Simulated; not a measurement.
**Al (fcc) as a reference phase**

Wanted: Al (fcc) at rest, in the settings of the defect cells.

Method: plane-wave PAW DFT, r2SCAN; relaxation of a reference phase for chemical potentials; PAW set soft_1.

## (1) Starting point

It takes space group Fm-3m (No. 225, cubic). The conventional cell has a = 4.050 Å, b = 4.050 Å, c = 4.050 Å, α = 90.00°, β = 90.00°, γ = 90.00°. Nearest to Al lie 12 Al at 2.86 Å.

## (2) Reference phase

Cell and atoms are relaxed together, until forces and stress fall under their thresholds.

Contents of r2scan/input.yaml:

```yaml
crystal:
  lattice:
    - [0.0, 2.02479, 2.02479]
    - [2.02479, 0.0, 2.02479]
    - [2.02479, 2.02479, 0.0]
  atoms:
    - { symbol: Al, position: [0.0, 0.0, 0.0] }
basis:
  ecutwfc: 500
  xc_grid: 2
hamiltonian:
  xc: r2scan
  pseudopotentials: { kind: paw, paw: { folder: soft_1 } }
kpoints:
  mp_grid: { grid: [16, 16, 16] }
scf:
  occupations: { method: fermi_dirac, width: 0.05 }
  max_iter: 150
output:
  forces: true
  stress: true
relax:
  f_tol: 0.01
  max_steps: 60
  cell: {}
checkpoint:
  write: "../r2scan.run"
  compress: false
  write_wavefunctions: false
  write_every: 100000
```

Launch:

```sh
dft run input.yaml --threads 2 --pin off --max-ram 7536MiB --backend cpu --events-out ev --progress --plain --runs-dir out
```

Numbers of over 12 decimals in the logs are rounded to 6 here.

The program printed:

```text
[... repeated set-up lines and file paths are left out, and long positions are rounded to six places ...]
Engine: dft, aarch64-unknown-linux-gnu
Pseudopotentials: kind: paw
Pseudopotential: Al, paw, valence charge 3, recommended cutoff 500 eV (meta_gga), soft_1/Al.paw
Functional definition: r2SCAN
  parameter k0 = 0.174
  parameter k1 = 0.065
  parameter a1 = 4.9479
  exchange = r2scan_x(k0 = k0, k1 = k1, a1 = a1)
  correlation = r2scan_c
Crystal: 1 atoms, lattice volume = 16.602 Å³
Basis set: ecut = 500 eV, 411 PW (Γ), exchange–correlation on 48×48×48 points (8 copies of the dense FFT grid, shifted against one another)
Bands: 6, of which v1, the nominal top of the filled ones, is band 2 counted from 1 (1 counted from 0)
Symmetry: 48 space group operations
Space group: Fm-3m (ITA 225), of the structure as read, at distance tolerance 2.6e-5 Å
k-points: 145 of 4096
Non-local potential: Al, projectors of the file, l = 0: 2, l = 1: 2, l = 2: 1
PAW form: soft (Blöchl's): semilocal exchange-correlation on the pseudo side does not see the compensation charge
PAW frozen core: Al, regenerated for the run's functional (the file was generated under x = pbe(κ = 0.804, μ = 0.219515), c = pbe(β = 0.066725))
PAW one-centre angular grid: Al, 302 points (default); XC on 160 Gauss nodes
Initial density: superposition of atomic densities (chi_scale 0.1, normalization cell)
Initial wavefunctions: pseudopotential atomic-orbital guess
Functional: x = r2scan, c = r2scan; τ floored in thin density (d = 2e-4 eV/Å³)
SCF iter   1: F=—  HF=-540.395525 eV  |F-HF|=—  |Δ(HF+E_count)|=         —  Δρ=2.47e-2  dr2=1.10e-1  dr2_τ=3.64e-3  ethr=3.10e-3  ⟨swp⟩=4.3  Hψ=7551  notcnv=0
preconditioner: auto → none  [metal: Δε(μ)=0.067 eV  Ē_g=14.124 eV  σ=0.050 eV  W_gap=0.32  n_scr=0 (ndim 8)  ℏωp=15.8 eV  f_vac=0.000  D(μ)=0.25/eV (n_scr^D=0)]
SCF iter   2: F=—  HF=-540.404633 eV  |F-HF|=—  |Δ(HF+E_count)|=   9.11e-3  Δρ=1.29e-2  dr2=2.99e-2  dr2_τ=9.75e-5  ethr=3.10e-3  ⟨swp⟩=2.0  Hψ=2476  notcnv=0  defer=53
SCF iter   3: F=—  HF=-540.411452 eV  |F-HF|=—  |Δ(HF+E_count)|=   6.82e-3  Δρ=5.35e-4  dr2=4.34e-5  dr2_τ=7.68e-7  ethr=9.96e-4  ⟨swp⟩=2.4  Hψ=1483  notcnv=0  defer=57
SCF iter   4: F=—  HF=-540.411455 eV  |F-HF|=—  |Δ(HF+E_count)|=   3.65e-6  Δρ=9.34e-5  dr2=6.05e-7  dr2_τ=4.29e-8  ethr=1.45e-6  ⟨swp⟩=1.9  Hψ=948  notcnv=0  defer=57
SCF iter   5: F=-540.411457 eV  HF=-540.411457 eV  |F-HF|=1.38e-9  |Δ(HF+E_count)|=   2.09e-6  Δρ=1.41e-5  dr2=3.55e-8  dr2_τ=1.34e-10  ethr=3.33e-9  ⟨swp⟩=4.0  Hψ=1902  notcnv=0
SCF 1 converged in 5 iterations: F = -540.411457 eV  dr2 = 3.55e-8
  greatest PAW one-centre occupation: 0.438 electrons in one spin orbital (limit 2), on the Al atom at site 0 (counted from 0), in its partial waves of l = 0
relax step   1: F+E_penalty+E_count = -540.41145748 eV  Δ(F+E_penalty+E_count) = +0.000e0 eV  max|allowed force component| = 0.000e0 eV/Å  Δτ_max = 0.0000 Å  P = -3.577 GPa  Ω = 16.602 Å³  (5 SCF iters, dr2 threshold 1.00e-7 eV, accepted)
[... the SCF cycles and remarks between the steps are left out from here to the last step ...]
relax step   2: F+E_penalty+E_count = -540.41890968 eV  Δ(F+E_penalty+E_count) = -7.452e-3 eV  max|allowed force component| = 0.000e0 eV/Å  Δτ_max = 0.0000 Å  P = +1.057 GPa  Ω = 15.737 Å³  energy of the carried Pulay correction = +2.584e-5 eV  (5 SCF iters, dr2 threshold 1.00e-7 eV, accepted)
relax step   3: F+E_penalty+E_count = -540.41947432 eV  Δ(F+E_penalty+E_count) = -5.646e-4 eV  max|allowed force component| = 0.000e0 eV/Å  Δτ_max = 0.0000 Å  P = -0.079 GPa  Ω = 15.927 Å³  energy of the carried Pulay correction = +1.998e-5 eV  (4 SCF iters, dr2 threshold 1.00e-7 eV, accepted)
relax step   4: F+E_penalty+E_count = -540.41947810 eV  Δ(F+E_penalty+E_count) = -3.785e-6 eV  max|allowed force component| = 0.000e0 eV/Å  Δτ_max = 0.0000 Å  P = -0.002 GPa  Ω = 15.913 Å³  energy of the carried Pulay correction = +2.039e-5 eV  (3 SCF iters, dr2 threshold 1.57e-8 eV, accepted)
Initial wavefunctions: pseudopotential atomic-orbital guess (no wavefunctions were taken with the density)
iter 1 solved again at ethr=7.83e-10 eV; its pass at ethr=3.10e-3 eV (dr2=2.35e-8 eV) is discarded
SCF iter   1: F=—  HF=-540.419454 eV  |F-HF|=—  |Δ(HF+E_count)|=         —  Δρ=1.03e-5  dr2=2.34e-9  dr2_τ=3.03e-9  ethr=7.83e-10  ⟨swp⟩=3.3  Hψ=10616  notcnv=0
SCF iter   2: F=—  HF=-540.419454 eV  |F-HF|=—  |Δ(HF+E_count)|=   2.09e-8  Δρ=5.20e-6  dr2=5.31e-10  dr2_τ=8.09e-11  ethr=7.81e-11  ⟨swp⟩=2.0  Hψ=1086  notcnv=0
SCF iter   3: F=-540.419454 eV  HF=-540.419454 eV  |F-HF|=1.90e-11  |Δ(HF+E_count)|=   5.74e-9  Δρ=2.53e-7  dr2=2.26e-12  dr2_τ=2.26e-13  ethr=1.00e-12  ⟨swp⟩=3.3  Hψ=2876  notcnv=0
SCF 5 converged in 3 iterations: F = -540.419454 eV  dr2 = 2.26e-12
relax step   5: F+E_penalty+E_count = -540.41945426 eV  Δ(F+E_penalty+E_count) = +2.385e-5 eV  max|allowed force component| = 0.000e0 eV/Å  Δτ_max = 0.0000 Å  P = -0.000 GPa  Ω = 15.913 Å³  stress off target by 2.82e-4 GPa  SCF on the basis re-selected at this cell (its energy is not comparable with the rows above)  (3 SCF iters)
basis re-selected at this cell: Δ(F+E_penalty+E_count) = +2.385e-5 eV, ΔP = +0.001 GPa vs the last step (what re-selecting the basis moved, of the pressure what is left beyond the Pulay correction that the steps carried, after the strain that the cell walked [...]
SCF converged after 3 iterations
Free energy (F): -540.419454 eV
Harris-Foulkes:  -540.419454 eV  (|F-HF|=1.90e-11)
Internal energy: -540.417237 eV  (E = F + TS)
E sigma→0 (E₀):  -540.418346 eV
Entropy (-TS):   -0.002217 eV (-2.217 meV/atom)
Fermi energy:    8.378982 eV
--- Per-component energies (eV) ---
  E_band       = 10.572202
  E_kinetic    = 23.201058
  E_local      = 11.369329  (includes V_loc(G=0)·N_el)
  E_nonlocal   = 9.423865
  E_hartree    = 0.120277
  E_xc         = -35.176809
  E_vxc        = -31.592921  (∫ρ·V_xc dr)
  E_paw        = -474.887399  (= ΣΔE_a)
  E_vpaw       = -3.295777  (= ΣTr[D̂ρ^β])
  E_aug_tail   = 0.000000  (compensation charges beyond the density's cutoff)
  E_vtau       = 1.226091  (kinetic-family band-sum trace: ∫τ·v_τ [+ j·A + Jᵃ·Aᵃ] dr)
  E_ewald      = -74.407451
  E_core_change = -0.060108  (= ΣΔE_core)
  E_smearing   = -0.002217  (= −TS)
  E_closure    = 0.000000  (closes the sum)
  Σ components = -540.419454   (vs F -540.419454, Δ=0.00e0)
--- Forces (eV/Å), atoms counted from 1 ---
  atom   1  Al    -0.00000000    -0.00000000    -0.00000000
  max |Σ_I F_I| component: 1.64e-32 eV/Å
--- Stress (GPa, compression-positive) ---
       -0.000282       0.000000       0.000000
        0.000000      -0.000282       0.000000
        0.000000       0.000000      -0.000282
  P = ⅓ Tr σ = -0.0003 GPa (-0.003 kbar)
--- Relaxed structure (4 steps of the walk, 4 accepted, 1 SCFs on fresh bases) ---
  F+E_penalty+E_count = -540.41945426 eV   max|allowed force component| = 0.000e0 eV/Å   (the final SCF, on the basis selected at the relaxed cell)
  cell:  # Å, volume = 15.9134 Å³
    - [0, 1.996384, 1.996384]
    - [1.996384, 0, 1.996384]
    - [1.996384, 1.996384, 0]
  atoms:
    - { symbol: Al, position: [0.0, 0.0, 0.0] }
```

Run time: 10 s. Hardware: 2 threads of Arm Neoverse V2, shared host; peak memory 0.28 GiB; 7.6 s of CPU time.

The steps of the relaxation:

```tsv
step	energy less that of the first step (eV)	largest force component (eV/Å)	pressure (GPa)	volume (Å³)
1	0.0000	0.0000	-3.58	16.60
2	-0.0075	0.0000	1.06	15.74
3	-0.0080	0.0000	-0.08	15.93
4	-0.0080	0.0000	0.00	15.91
5*	-0.0080	0.0000	0.00	15.91
```

Relaxation steps marked * repeat the geometry before them on a plane-wave basis chosen anew for their cell, so energy and pressure can jump there.

```tsv
conventional cell, symmetrised	before	after	change
a (Å)	4.050	3.993	-1.4 %
b (Å)	4.050	3.993	-1.4 %
c (Å)	4.050	3.993	-1.4 %
volume (Å³/atom)	16.60	15.91	-4.1 %
```

Final coordinates:

```cif
data_structure
_symmetry_space_group_name_H-M 'P 1'
_symmetry_Int_Tables_number 1
_cell_length_a 2.8233
_cell_length_b 2.8233
_cell_length_c 2.8233
_cell_angle_alpha 60.000
_cell_angle_beta 60.000
_cell_angle_gamma 60.000
_cell_volume 15.91
loop_
_atom_site_label
_atom_site_type_symbol
_atom_site_fract_x
_atom_site_fract_y
_atom_site_fract_z
_atom_site_occupancy
Al1 Al 0.00000 0.00000 0.00000 1
```

Numbers from this step:

| Item | Value |
| --- | --- |
| energy per atom on the program's zero | -540.4183 eV |

The relaxation ends with a pressure of 0.00 GPa.

## (3) Summary of results

| Item | Value |
| --- | --- |
| volume per atom, start and end | 16.60 and 15.91 Å³ |
| cell vectors at the end, lengths | 2.823, 2.823, 2.823 Å |

**Reading.** The cell shrank by 4.1 % in volume. The energy per atom is on the program's own zero and has a meaning only in differences between runs alike.

[Logs are printed without paths, hosts, clocks, repeated set-up lines and the standing remarks that a program may print on its own settings, such as how far it seeks lower states.]

[Elemental Th, Pa, Ac and Ra were run at their measured lattice, without relaxation.]

[Hosts, paths, dates, database ids (printed as entryN), source tags and the programs' standing remarks are cut or masked in the printed files.]
